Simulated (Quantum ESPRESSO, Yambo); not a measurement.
# CsI (Pm-3m): G0W0 with Yambo, start to end, part 3 of 3

Aim: the G0W0 gap of CsI (Pm-3m) on PBE, step by step.

Quantum ESPRESSO 7.5 and Yambo 5.3.0; PBE and many-body steps on it, plane waves. Known limits of the many-body steps: not at the basis limit; no spin-orbit coupling.

So far. Step 3 (Bands along the symmetry lines): The gap is 3.887 eV, as in the run before at this level. Step 4 (Empty states on the mesh, 4×4×4 mesh, 157 bands): On this mesh the gap is 3.887 eV.

## Step 6: Screening and self-energy, 4×4×4 mesh, 157 bands, screening to 149.7 eV

G0W0 replaces the xc potential by the self-energy, built once from these orbitals. Only a window of levels is corrected, while the sums run over the empty bands that the input names.

This step: G0W0 on PBE, plane waves, norm-conserving pseudopotentials.

gw1.in

```
HF_and_locXC
gw0
dyson
ppa
em1d
rim_cut
RandQpts= 1000000
RandGvec= 1 RL
EXXRLvcs= 76 Ry
VXCRLvcs= 304 Ry
Chimod= "HARTREE"
% BndsRnXp
 1 | 157 |
%
NGsBlkXp= 11 Ry
% LongDrXp
 1 | 1 | 1 |
%
% GbndRnge
 1 | 157 |
%
DysSolver= "n"
ExtendOut
PPAPntXp= 27.21138 eV
% QPkrange
 1 | 10 | 15 | 24 |
%
```

The run is started by

```bash
> OMP_NUM_THREADS=1 mpirun -n 4 yambo -F gw1.in -J gw1 -C gw1 > gw1.log
```

The program printed:

```text
 Yambo, version 5.3.0

 [02] CORE Variables Setup
 =========================

  [... cell, symmetries and grids as in the set-up ...]

  [02.05] Energies & Occupations
  ==============================

  [X] === General ===
  [X] Electronic Temperature                        :  0.000000  0.000000 [eV K]
  [X] Bosonic    Temperature                        :  0.000000  0.000000 [eV K]
  [X] Finite Temperature mode                       : no
  [X] El. density                                   :  0.35700E+24 [cm-3]
  [X] Fermi Level                                   :  4.500338 [eV]

  [X] === Gaps and Widths ===
  [X] Conduction Band Min                           :  3.887360 [eV]
  [X] Valence Band Max                              :  0.000000 [eV]
  [X] Filled Bands                                  :  17
  [X] Empty Bands                                   :   18  157
  [X] Direct Gap                                    :  3.972814 [eV]
  [X] Direct Gap localized at k                     :  1
  [X] Indirect Gap                                  :  3.887360 [eV]
  [X] Indirect Gap between kpts                     :   6   1
  [X] Last valence band width                       :  1.295029 [eV]
  [X] 1st conduction band width                     :  3.311567 [eV]

 [03] Transferred momenta grid and indexing
 ==========================================

 IBZ Q-points                                      :  10
 BZ  Q-points                                      :   64

 K/Q-points units:
 rlu = crystal or reduced units; cc = cartesian coordinates; iku = interal k-units

 Q [ 1]         [rlu]:  0.000000  0.000000  0.000000
 Q [ 2]         [rlu]:  0.000000  0.000000  0.250000
 Q [ 3]         [rlu]:  0.000000  0.000000 -0.500000
 Q [ 4]         [rlu]:  0.000000  0.250000  0.250000
 Q [ 5]         [rlu]:  0.000000  0.250000 -0.500000
 Q [ 6]         [rlu]:  0.000000 -0.500000 -0.500000
 Q [ 7]         [rlu]:  0.250000  0.250000  0.250000
 Q [ 8]         [rlu]:  0.250000  0.250000 -0.500000
 Q [ 9]         [rlu]:  0.250000 -0.500000 -0.500000
 Q [10]         [rlu]: -0.500000 -0.500000 -0.500000

 [04] Coloumb potential Random Integration (RIM)
 ===============================================

  [04.01] RIM initialization
  ==========================

  * Diagonal components only detected *

  8 x (sBL volume)        :  0.048244 [a.u.]
  sBZ random points       :  1000000
  Points outside the sBZ  :   7992674
  RL volume               :  0.385954 [a.u.]
  Integrated volume       :  0.386308 [a.u.]

  [04.02] RIM integrals
  =====================

  Gamma point sphere radius             :  0.066034 [a.u.]
  Points outside the sphere             :   799758
  [Int_sBZ(q=0) 1/q^2]*(Vol_sBZ)^(-1/3) =:  7.677921
                                 should be <:  7.795600

  Summary of Coulomb integrals for non-metallic bands |Q|[au] RIM/Bare

  Q [1] 0.100000E-4 0.984904 * Q [2] 0.182020 1.050352
  Q [4] 0.257415 1.048056 * Q [7] 0.315267 1.034451
  Q [3] 0.364040 1.019613 * Q [5] 0.407009 1.017752
  Q [8] 0.445856 1.015471 * Q [6] 0.514830 1.012155
  Q [9] 0.546059 1.010963 * Q [10] 0.630535 1.008585

 [05] Dipoles
 ============

  [05.01] Setup: observables and procedures
  =========================================

  [WARNING] [x,Vnl] slows the Dipoles computation. To neglect it rename the ns.kb_pp file

 [06] Dynamic Dielectric Matrix (PPA)
 ====================================

 [WR./gw1//ndb.pp]---------------------------------------------------------------
  Brillouin Zone Q/K grids (IBZ/BZ)                :   10   64   10   64
  RL vectors                                       :   8829 [WF]
  Coulomb cutoff potential                         : none
  Electronic Temperature                           :  0.000000 [K]
  Bosonic    Temperature                           :  0.000000 [K]
  PPA    diel. fun.  energies                      : Perdew, Burke & Ernzerhof(X)+Perdew, Burke & Ernzerhof(C)
  wavefunctions                                    : Perdew, Burke & Ernzerhof(X)+Perdew, Burke & Ernzerhof(C)
  Global Gauge                                     : length
  X matrix size                                    :   437
  X band range                                     :    1  157
  X e/h energy range                               : -1.000000 -1.000000 [eV]
  X Time ordering                                  : R
  X Hxc Kernel                                     : HARTREE
  X Drude frequency                                :  0.000000  0.000000
  X poles                                          :  100.0000 [o/o]
  RL vectors in the sum                            :   8829
  [r,Vnl] included                                 : yes
  Field direction                                  :  0.577350E-5  0.577350E-5  0.577350E-5
  BZ energy Double Grid                            : no
  BZ energy DbGd points                            : 0
  BZ Q point size factor                           : -1.000000
  X Optical Averaged directions                    : none

 [07] Local Exchange-Correlation + Non-Local Fock
 ================================================

 [VXC] Plane waves :   57555
 [EXS] Plane waves :   7153

 QP @ state[ 1 ] K range:   1  10
 QP @ state[ 1 ] b range:  15  24

 [xc] Functional : Perdew, Burke & Ernzerhof(X)+Perdew, Burke & Ernzerhof(C)
 [xc] LIBXC used to calculate xc functional
  PP Number of Atomic Species                      :  2
  NLCC RL compoments                               :   57555
  PP Number of Atomic Species                      :  2
  NLCC RL compoments                               :   57555

 [xc] E_xc :  -25.08192 [Ha]
      E_xc :  -50.16385 [Ry]

  Local XC kind (lXC) : Perdew, Burke & Ernzerhof(X)+Perdew, Burke & Ernzerhof(C)
  Non-Local XC kind (nlXC) : Hartree-Fock

  Corrections @ K [1] :  [eV]
 <15|nlXC|15> = -16.09344  0.55601E-17 <15|lXC|15> = -13.12568 -0.94408E-16
 <16|nlXC|16> = -16.09346  0.48696E-17 <16|lXC|16> = -13.12568 -0.94408E-16
 <17|nlXC|17> = -16.09339 -0.65536E-17 <17|lXC|17> = -13.12568  0.12848E-23
 <18|nlXC|18> = -3.927438 -0.13965E-17 <18|lXC|18> = -7.598695  0.47204E-16
 <19|nlXC|19> = -3.361523  0.13098E-19 <19|lXC|19> = -7.045202  0.94408E-16
 <20|nlXC|20> = -3.361524 -0.45178E-18 <20|lXC|20> = -7.045203  0.47204E-16
 <21|nlXC|21> = -4.468635  0.32004E-18 <21|lXC|21> = -9.212652  0.18882E-15
 <22|nlXC|22> = -4.468576  0.13751E-18 <22|lXC|22> = -9.212653 -0.14161E-15
 <23|nlXC|23> = -4.468658  0.10703E-17 <23|lXC|23> = -9.212652 -0.60803E-22
 <24|nlXC|24> = -3.869261  0.17562E-18 <24|lXC|24> = -8.645184 -0.18882E-15

  Corrections @ K [2] :  [eV]
[...]
Corrections @ K [3] :  [eV]
[...]
Corrections @ K [4] :  [eV]
[...]
Corrections @ K [5] :  [eV]
[...]
[... 4 further k-points ...]
  Corrections @ K [10] :  [eV]
[...]
<20|nlXC|20> = -3.727631 -0.82240E-19 <20|lXC|20> = -7.816015  0.17702E-16
 <21|nlXC|21> = -5.721376  0.10954E-17 <21|lXC|21> = -10.54651  0.47204E-16
 <22|nlXC|22> = -5.721363  0.21523E-18 <22|lXC|22> = -10.54651 -0.59005E-17
 <23|nlXC|23> = -5.721282 -0.25050E-18 <23|lXC|23> = -10.54651  0.69331E-16
 <24|nlXC|24> = -4.673270 -0.95056E-18 <24|lXC|24> = -10.13488  0.94408E-16

  [07.01] Hartree-Fock occupations report
  =======================================

  [Hartree-Fock] === General ===
  [Hartree-Fock] Electronic Temperature             :  0.000000  0.000000 [eV K]
  [Hartree-Fock] Bosonic    Temperature             :  0.000000  0.000000 [eV K]
  [Hartree-Fock] Finite Temperature mode            : no
  [Hartree-Fock] El. density                        :  0.35700E+24 [cm-3]
  [Hartree-Fock] Fermi Level                        :  4.500338 [eV]

  [Hartree-Fock] === Gaps and Widths ===
  [Hartree-Fock] Conduction Band Min                :  7.558617 [eV]
  [Hartree-Fock] Valence Band Max                   : -2.944766 [eV]
  [Hartree-Fock] Filled Bands                       :  17
  [Hartree-Fock] Empty Bands                        :   18  157
  [Hartree-Fock] Direct Gap                         :  10.61179 [eV]
  [Hartree-Fock] Direct Gap localized at k          :  1
  [Hartree-Fock] Indirect Gap                       :  10.50338 [eV]
  [Hartree-Fock] Indirect Gap between kpts          :   6   1
  [Hartree-Fock] Last valence band width            :  1.779997 [eV]
  [Hartree-Fock] 1st conduction band width          :  3.728635 [eV]

 [08] Dyson equation: Newton solver
 ==================================

  [08.01] G0W0 (W PPA)
  ====================

  [  GW  ] Bands range     :    1  157
  [GW/PPA] G damping       :  0.100000 [eV]

  QP @ state[ 1 ] K range:   1  10
  QP @ state[ 1 ] b range:  15  24

   Sc/G bands                                       :    1  157
   Sc/G damping                                     :  0.100000 ev
   Sc bands terminator                              : no
   Sx RL components                                 :   7153

   QP @ state[ 1 ] K range                          :   1  10
   QP @ state[ 1 ] b range                          :  15  24
   GF energies kind                                 : Perdew, Burke & Ernzerhof(X)+Perdew, Burke & Ernzerhof(C)
   GF WF`s kind                                     : Perdew, Burke & Ernzerhof(X)+Perdew, Burke & Ernzerhof(C)
   Xs energies kind                                 : Perdew, Burke & Ernzerhof(X)+Perdew, Burke & Ernzerhof(C)
   Xs WF`s kind                                     : Perdew, Burke & Ernzerhof(X)+Perdew, Burke & Ernzerhof(C)

 [11] Game Over & Game summary
```

This step gave:

```yaml
g0w0_gap_on_the_mesh: 5.649 eV
starting_gap_on_the_mesh: 3.887 eV
k_of_the_valence_top: 0, -0.5, -0.5
k_of_the_conduction_bottom: 0, 0, 0
least_direct_g0w0_gap_on_the_computed_points: 5.750 eV
z_at_the_valence_top: 0.8181
z_at_the_conduction_bottom: 0.8561
```

The gap on the mesh goes from 3.89 eV to 5.65 eV, a correction of +1.76 eV.

Limits: finite bands, cutoff and mesh; no spin-orbit coupling. v1 is the top filled band, c1 the lowest empty one. The levels before and after the correction (eV, zero at the valence-band top of each column):

|  | conduction bottom | valence top |
| --- | --- | --- |
| Kohn-Sham | 3.89 | 0.00 |
| G0W0 | 5.65 | 0.00 |

|  | level | energy (eV) |
| --- | --- | --- |
| Kohn-Sham | Γ v3-v1 | -0.085 |
| Kohn-Sham | Γ c1 | 3.887 |
| Kohn-Sham | Γ c2-c3 | 4.208 |
| Kohn-Sham | Γ c4 | 7.797 |
| Kohn-Sham | (0 -0.5 -0.5) v3-v2 | -0.852 |
| Kohn-Sham | (0 -0.5 -0.5) v1 | 0.000 |
| Kohn-Sham | (0 -0.5 -0.5) c1 | 4.270 |
| Kohn-Sham | (0 -0.5 -0.5) c2 | 4.944 |
| Kohn-Sham | (0 -0.5 -0.5) c3-c4 | 6.131 |
| G0W0 | Γ v3-v1 | -0.101 |
| G0W0 | Γ c1 | 5.649 |
| G0W0 | Γ c2-c3 | 6.036 |
| G0W0 | Γ c4 | 10.120 |
| G0W0 | (0 -0.5 -0.5) v3-v2 | -1.004 |
| G0W0 | (0 -0.5 -0.5) v1 | 0.000 |
| G0W0 | (0 -0.5 -0.5) c1 | 6.074 |
| G0W0 | (0 -0.5 -0.5) c2 | 6.879 |
| G0W0 | (0 -0.5 -0.5) c3-c4 | 8.218 |

## Step 7: Where the time went

Times are wall times on the hardware named with each run, good to a factor of about two.

| step | time | memory (GiB) |
| --- | --- | --- |
| ground state | 7.8 s | 0.35 |
| bands along the symmetry lines | 10 s | 0.3 |
| empty states on the mesh | 39 s | 0.6 |

## Step 8: What came out

| Quantity | Value |
| --- | --- |
| PBE gap | 3.89 eV, indirect |
| G0W0 gap on the mesh | 5.65 eV |
| GW settings | 4×4×4 mesh, 157 bands, screening to 149.7 eV, Godby-Needs plasmon pole |
| known limits | not at the basis limit; no spin-orbit coupling |

G0W0 moves the gap on the mesh from 3.89 eV to 5.65 eV (+1.76 eV), with Z of 0.82 and 0.86 at the edges. The dearest step here is «screening and self-energy». Bands and cutoff are finite, so the gap is not at the basis limit. The miss can reach some tenths of an eV and take either sign; the mesh is an error of its own. The many-body steps are scalar-relativistic: spin-orbit coupling is not in them.

[Paths, hosts, dates, memory and timing lines, banners, echoed tables and standing remarks are left out of the program output.]

[Logs are printed without paths, hosts, clocks, repeated set-up lines and the standing remarks that a program may print on its own settings, such as how far it seeks lower states.]

[Runs of the session that timed out or met a known fault of the program may be left out.]

[Hosts, paths, dates, database ids (printed as entryN), source tags and the programs' standing remarks are cut or masked in the printed files.]
